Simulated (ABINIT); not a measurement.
# Quasiparticle gap of NaHO (P4/nmm) in ABINIT, part 3 of 3

Aim: the G0W0 gap of NaHO (P4/nmm) on LDA, step by step.

ABINIT 10.8.3; LDA and many-body steps on it, plane waves. Known limits of the many-body steps: not at the basis limit; coarse k mesh.

So far. Step 3 (Bands along the symmetry lines): The gap is 3.194 eV, as in the run before at this level. Step 4 (Empty states on the mesh, 2×2×4 mesh, 61 bands): On this mesh the gap is 3.194 eV.

### 5. Screening, 2×2×4 mesh, 57 bands, screening to 106.1 eV

The RPA dielectric matrix is built and inverted for each q.

This step: RPA screening on LDA, plane waves, norm-conserving pseudopotentials.

run.abi reads:

```
acell 3*1.0 Angstrom
rprim 
  4.410346716200 0.000000000000 0.000000000000
  0.000000000000 4.410346716200 0.000000000000
  0.000000000000 0.000000000000 3.215392708200
ntypat 3
znucl 11 1 8
natom 6
typat 1 1 2 2 3 3
xred 
  0.000000000000 0.000000000000 0.000000000000
  0.500000000000 0.500000000000 0.000000000000
  0.000000000000 0.500000000000 0.535675870000
  0.500000000000 0.000000000000 0.464324130000
  0.000000000000 0.500000000000 0.235235840000
  0.500000000000 0.000000000000 0.764764160000
pp_dirpath "pseudos"
pseudos "Na.upf, H.upf, O.upf"
ecut 38
ngkpt 2 2 4
nshiftk 1
shiftk 0 0 0
kptopt 1
chksymbreak 0
istwfk *1
occopt 1
irdwfk 1
optdriver 3
nband 57
ecuteps 3.9
inclvkb 2
awtr 1
symchi 1
indata_prefix "in"
outdata_prefix "out"
tmpdata_prefix "tmp"
```

On the command line:

```sh
> OMP_NUM_THREADS=1 mpirun -n 4 abinit run.abi > log
```

Numbers of over 12 decimals in the logs are rounded to 6 here.

The log of the run:

```text
.Version 10.8.3 of ABINIT. v10.8.2 released Aug 2026.

 Symmetries : space group P4/n m m (#129); Bravais tP (primitive tetrag.)
[... echo of the input left out ...]
== DATASET  1 ==================================================================
-   mpi_nproc: 4, omp_nthreads: 1 (-1 if OMP is not activated)

--- !DatasetInfo
iteration_state: {dtset: 1, }
dimensions: {natom: 6, nkpt: 9, mband: 57, nsppol: 1, nspinor: 1, nspden: 1, mpw: 4789, }
cutoff_energies: {ecut:  38.0, pawecutdg:  -1.0, }
electrons: {nelect:   3.20000000E+01, charge:   0.00000000E+00, occopt:   1.00000000E+00, tsmear:   1.00000000E-02, }

 SCREENING: Calculation of the susceptibility and dielectric matrices

 Based on a program developped by R.W. Godby, V. Olevano, G. Onida, and L. Reining.
 Incorporated in ABINIT by V. Olevano, G.-M. Rignanese, and M. Torrent.
.Using double precision arithmetic ; gwpc =  8

[... cell and pseudopotentials left out ...]
--------------------------------------------------------------------------------

 ==== K-mesh for the wavefunctions ====
 Number of points in the irreducible wedge :     9
[... list of points left out ...]
 Together with 16 symmetry operations and time-reversal symmetry
 yields    16 points in the full Brillouin Zone.

 ==== Q-mesh for the screening function ====
 Number of points in the irreducible wedge :     9
[... list of points left out ...]
 Together with 16 symmetry operations and time-reversal symmetry
 yields    16 points in the full Brillouin Zone.

 setmesh: FFT mesh size selected  =    32x   32x   24
          total number of points  =        24576

 vcoul_init : cutoff-mode = AUXILIARY_FUNCTION
 q-points for optical limit:   1
     1)      0.000010    0.000020    0.000030

- screening: taking advantage of time-reversal symmetry
- Maximum band index for partially occupied states nbvw = 16
- Remaining bands to be divided among processors   nbcw = 41
- Number of bands treated by each node ~10

 Number of electrons calculated from density =   32.0000; Expected =   32.0000
 average of density, n =  0.075818
 r_s =    1.4657
 omega_plasma =   26.5609 [eV]

 calculating chi0 at frequencies [eV] :
  1    0.000000E+00    0.000000E+00
  2    0.000000E+00    2.656089E+01

--------------------------------------------------------------------------------
  q-point number  1        q = ( 0.000000, 0.000000, 0.000000) [r.l.u.]
--------------------------------------------------------------------------------
[... chi0 elements left out ...]
 For q-point:  0.000010 0.000020 0.000030
  dielectric constant =   2.3442
  dielectric constant without local fields =   2.5605

  Average fulfillment of the sum rule on Im[epsilon] for q-point    1 :     30.87  [%]
[... wings left out ...]
  q-point number  2        q = ( 0.500000, 0.000000, 0.000000) [r.l.u.]
--------------------------------------------------------------------------------
[... chi0 elements left out ...]
  Average fulfillment of the sum rule on Im[epsilon] for q-point    2 :     38.86  [%]

 [... 7 further q-points ...]
```

Wall time 28 s (4 MPI ranks of Intel Xeon Platinum 8259CL at 2.50GHz (Skylake/Cascade Lake), shared host); peak memory 0.89 GiB.

Numbers from this step:

```
ε∞ with local fields, on this mesh, along the program's q direction : 2.344
the same without local fields                                       : 2.561
plasma frequency                                                    : 26.56 eV
plane waves in the screening matrix                                 : 161
```

Local fields lower ε∞ by 8 %. On a Γ-centred mesh this coarse the value itself is usually too large, while a short band sum pulls it down.

### 6. Self-energy, 2×2×4 mesh, 57 bands, screening to 106.1 eV

The self-energy is evaluated for the states that the input lists, and the levels follow from it, in one-shot runs by the linearised quasiparticle equation.

This step: G0W0 on LDA, plane waves, norm-conserving pseudopotentials.

Changes to run.abi since step 5:

```diff
@@ -27,8 +27,17 @@
 irdwfk 1
-optdriver 3
+optdriver 4
 nband 57
+gwcalctyp 0
+ecutsigx 38
+symsigma 1
+nkptgw 2
+kptgw 
+  0.5000000000 0.5000000000 0.0000000000
+  0.0000000000 0.0000000000 0.0000000000
+bdgw 
+  15 18
+  15 18
 ecuteps 3.9
-inclvkb 2
-awtr 1
-symchi 1
+irdscr 1
+ppmodel 1
 indata_prefix "in"
```

The log of the run:

```text
.Version 10.8.3 of ABINIT. v10.8.2 released Aug 2026.

 Symmetries : space group P4/n m m (#129); Bravais tP (primitive tetrag.)
[... echo of the input left out ...]
== DATASET  1 ==================================================================
-   mpi_nproc: 4, omp_nthreads: 1 (-1 if OMP is not activated)

--- !DatasetInfo
iteration_state: {dtset: 1, }
dimensions: {natom: 6, nkpt: 9, mband: 57, nsppol: 1, nspinor: 1, nspden: 1, mpw: 4789, }
cutoff_energies: {ecut:  38.0, pawecutdg:  -1.0, }
electrons: {nelect:   3.20000000E+01, charge:   0.00000000E+00, occopt:   1.00000000E+00, tsmear:   1.00000000E-02, }

 SIGMA: Calculation of the GW corrections

 Based on a program developped by R.W. Godby, V. Olevano, G. Onida, and L. Reining.
 Incorporated in ABINIT by V. Olevano, G.-M. Rignanese, and M. Torrent.
.Using double precision arithmetic ; gwpc =  8

[... cell and pseudopotentials left out ...]
--------------------------------------------------------------------------------

 ==== K-mesh for the wavefunctions ====
 Number of points in the irreducible wedge :     9
[... list of points left out ...]
 Together with 16 symmetry operations and time-reversal symmetry
 yields    16 points in the full Brillouin Zone.

 ==== Q-mesh for screening function ====
 Number of points in the irreducible wedge :     9
[... list of points left out ...]
 Together with 16 symmetry operations and time-reversal symmetry
 yields    16 points in the full Brillouin Zone.

 vcoul_init : cutoff-mode = AUXILIARY_FUNCTION
 q-points for optical limit:   1
     1)      0.000010    0.000020    0.000030
 setmesh: FFT mesh size selected  =    48x   48x   36
          total number of points  =        82944

 Number of electrons calculated from density =   32.0000; Expected =   32.0000
 average of density, n =  0.075818
 r_s =    1.4657
 omega_plasma =   26.5609 [eV]

 === KS Band Gaps ===
  >>>> For spin  1
   Minimum direct gap =   3.2410 [eV], located at k-point      :   0.0000  0.0000  0.0000
   Fundamental gap    =   3.1944 [eV], Top of valence bands at :   0.5000  0.5000  0.0000
                                       Bottom of conduction at :   0.0000  0.0000  0.0000
 SIGMA fundamental parameters:
 PLASMON POLE MODEL  1
 number of plane-waves for SigmaX                 4789
 number of plane-waves for SigmaC and W            161
 number of plane-waves for wavefunctions          4789
 number of bands                                    57
 number of independent spin polarizations            1
 number of spinorial components                      1
 number of k-points in IBZ                           9
 number of q-points in IBZ                           9
 number of symmetry operations                      16
 number of k-points in BZ                           16
 number of q-points in BZ                           16
 number of frequencies for dSigma/dE                 9
 frequency step for dSigma/dE [eV]                0.25
 number of omega for Sigma on real axis              0
 max omega for Sigma on real axis  [eV]           0.00
 zcut for avoiding poles [eV]                     0.10

 EPSILON^-1 parameters (SCR file):
 dimension of the eps^-1 matrix on file            161
 dimension of the eps^-1 matrix used               161
 number of plane-waves for wavefunctions          4789
 number of bands                                    57
 number of q-points in IBZ                           9
 number of frequencies                               2
 number of real frequencies                          1
 number of imag frequencies                          1

 matrix elements of self-energy operator (all in [eV])

 Perturbative Calculation

--- !SelfEnergy_ee
iteration_state: {dtset: 1, }
kpoint     : [   0.500,    0.500,    0.000, ]
spin       : 1
KS_gap     :    6.001
QP_gap     :    9.239
Delta_QP_KS:    3.238
data: !SigmaeeData |
     Band     E0 <VxcDFT>   SigX SigC(E0)      Z dSigC/dE  Sig(E)    E-E0       E
       15  -0.607 -18.975 -24.863   4.367   0.795  -0.257 -20.185  -1.209  -1.817
       16  -0.607 -18.975 -24.863   4.367   0.795  -0.257 -20.185  -1.209  -1.817
       17   5.394 -10.520  -5.329  -2.842   0.864  -0.157  -8.491   2.029   7.423
       18   5.394 -10.520  -5.329  -2.842   0.864  -0.157  -8.491   2.029   7.423

--- !SelfEnergy_ee
iteration_state: {dtset: 1, }
kpoint     : [   0.000,    0.000,    0.000, ]
spin       : 1
KS_gap     :    3.241
QP_gap     :    6.243
Delta_QP_KS:    3.002
data: !SigmaeeData |
     Band     E0 <VxcDFT>   SigX SigC(E0)      Z dSigC/dE  Sig(E)    E-E0       E
       15  -0.654 -18.927 -24.845   4.367   0.796  -0.257 -20.161  -1.234  -1.888
       16  -0.654 -18.927 -24.845   4.367   0.796  -0.257 -20.161  -1.234  -1.888
       17   2.587 -10.080  -5.449  -2.600   0.870  -0.150  -8.313   1.767   4.354
       18   6.670 -10.454  -4.999  -2.929   0.862  -0.161  -8.278   2.177   8.846

== END DATASET(S) ==============================================================
================================================================================

 -outvars: echo values of variables after computation  --------
           etotal      0.0000000000E+00
            nband          57
             nkpt           9
          spgroup         129
 [... the other variables as echoed above ...]

 Calculation completed.
```

It took 7 s on 4 MPI ranks; peak memory 0.63 GiB.

Numbers from this step:

```yaml
g0w0_gap_on_the_points_computed: 6.171 eV
starting_gap_on_the_mesh: 3.194 eV
k_of_the_valence_top: 0.5, 0.5, 0
k_of_the_conduction_bottom: 0, 0, 0
z_at_the_valence_top: 0.795
z_at_the_conduction_bottom: 0.87
least_direct_g0w0_gap_on_the_computed_points: 6.242 eV
```

The gap on the mesh goes from 3.19 eV to 6.17 eV, a correction of +2.98 eV.

Limits: finite bands, cutoff and mesh; coarse k mesh. v1 is the top filled band, c1 the lowest empty one. The levels before and after the correction (eV, zero at the valence-band top of each column):

|  | conduction bottom | valence top |
| --- | --- | --- |
| Kohn-Sham | 3.19 | 0.00 |
| G0W0 | 6.17 | 0.00 |

|  | level | energy (eV) |
| --- | --- | --- |
| Kohn-Sham | (0.5 0.5 0) v2-v1 | 0.000 |
| Kohn-Sham | (0.5 0.5 0) c1-c2 | 6.001 |
| Kohn-Sham | Γ v2-v1 | -0.047 |
| Kohn-Sham | Γ c1 | 3.194 |
| Kohn-Sham | Γ c2 | 7.277 |
| G0W0 | (0.5 0.5 0) v2-v1 | 0.000 |
| G0W0 | (0.5 0.5 0) c1-c2 | 9.240 |
| G0W0 | Γ v2-v1 | -0.071 |
| G0W0 | Γ c1 | 6.171 |
| G0W0 | Γ c2 | 10.663 |

### 7. Where the time went

Times are wall times on 4 MPI ranks of Intel Xeon Platinum 8259CL at 2.50GHz (Skylake/Cascade Lake), shared host, good to a factor of about two.

| step | time | share | memory (GiB) |
| --- | --- | --- | --- |
| ground state | 70 s | 39 % | 0.4 |
| bands along the symmetry lines | 44 s | 25 % | 0.42 |
| empty states on the mesh | 30 s | 17 % | 0.33 |
| screening | 28 s | 16 % | 0.89 |
| self-energy | 7 s | 4 % | 0.63 |

### 8. Results

```
LDA gap              : 3.19 eV, indirect (only 47 meV under the direct gap)
G0W0 gap on the mesh : 6.17 eV
GW settings          : 2×2×4 mesh, 57 bands, screening to 106.1 eV, Godby-Needs plasmon pole
known limits         : not at the basis limit; coarse k mesh
```

G0W0 moves the gap on the mesh from 3.19 eV to 6.17 eV (+2.98 eV), with Z of 0.80 and 0.87 at the edges. Local fields lower the RPA ε∞ on this mesh from 2.56 to 2.34; a Γ-centred mesh this coarse tends to raise both, most where the direct gap is narrow, while a short band sum lowers them. Only 2 of the mesh's irreducible points were corrected, so a valley elsewhere could overtake. The dearest step here is «ground state». Bands and cutoff are finite, so the gap is not at the basis limit. The miss can reach some tenths of an eV and take either sign; the mesh is an error of its own. In the G0W0 run levels were corrected at 2 k points alone, so a gap called «on the mesh» is the least over those, and an edge elsewhere would be missed. The 2×2×4 mesh is coarse for this cell, which bears on the long-range parts of exchange and screening.

[Paths, hosts, dates, memory and timing lines, banners, echoed tables and standing remarks are left out of the program output.]

[Logs are printed without paths, hosts, clocks, repeated set-up lines and the standing remarks that a program may print on its own settings, such as how far it seeks lower states.]

[Runs of the session that timed out or met a known fault of the program may be left out.]

[Hosts, paths, dates, database ids (printed as entryN), source tags and the programs' standing remarks are cut or masked in the printed files.]

[G0W0 gaps are taken among the corrected bands and points alone; a level outside them can change the order at an edge.]

[Where the unnamed code stands beside ABINIT at settings called matched, ABINIT's density can come from a denser mesh and the files from another edition; pairs whose starting gaps differed by over 0.03 eV were left out, so agreement reads better than it is.]
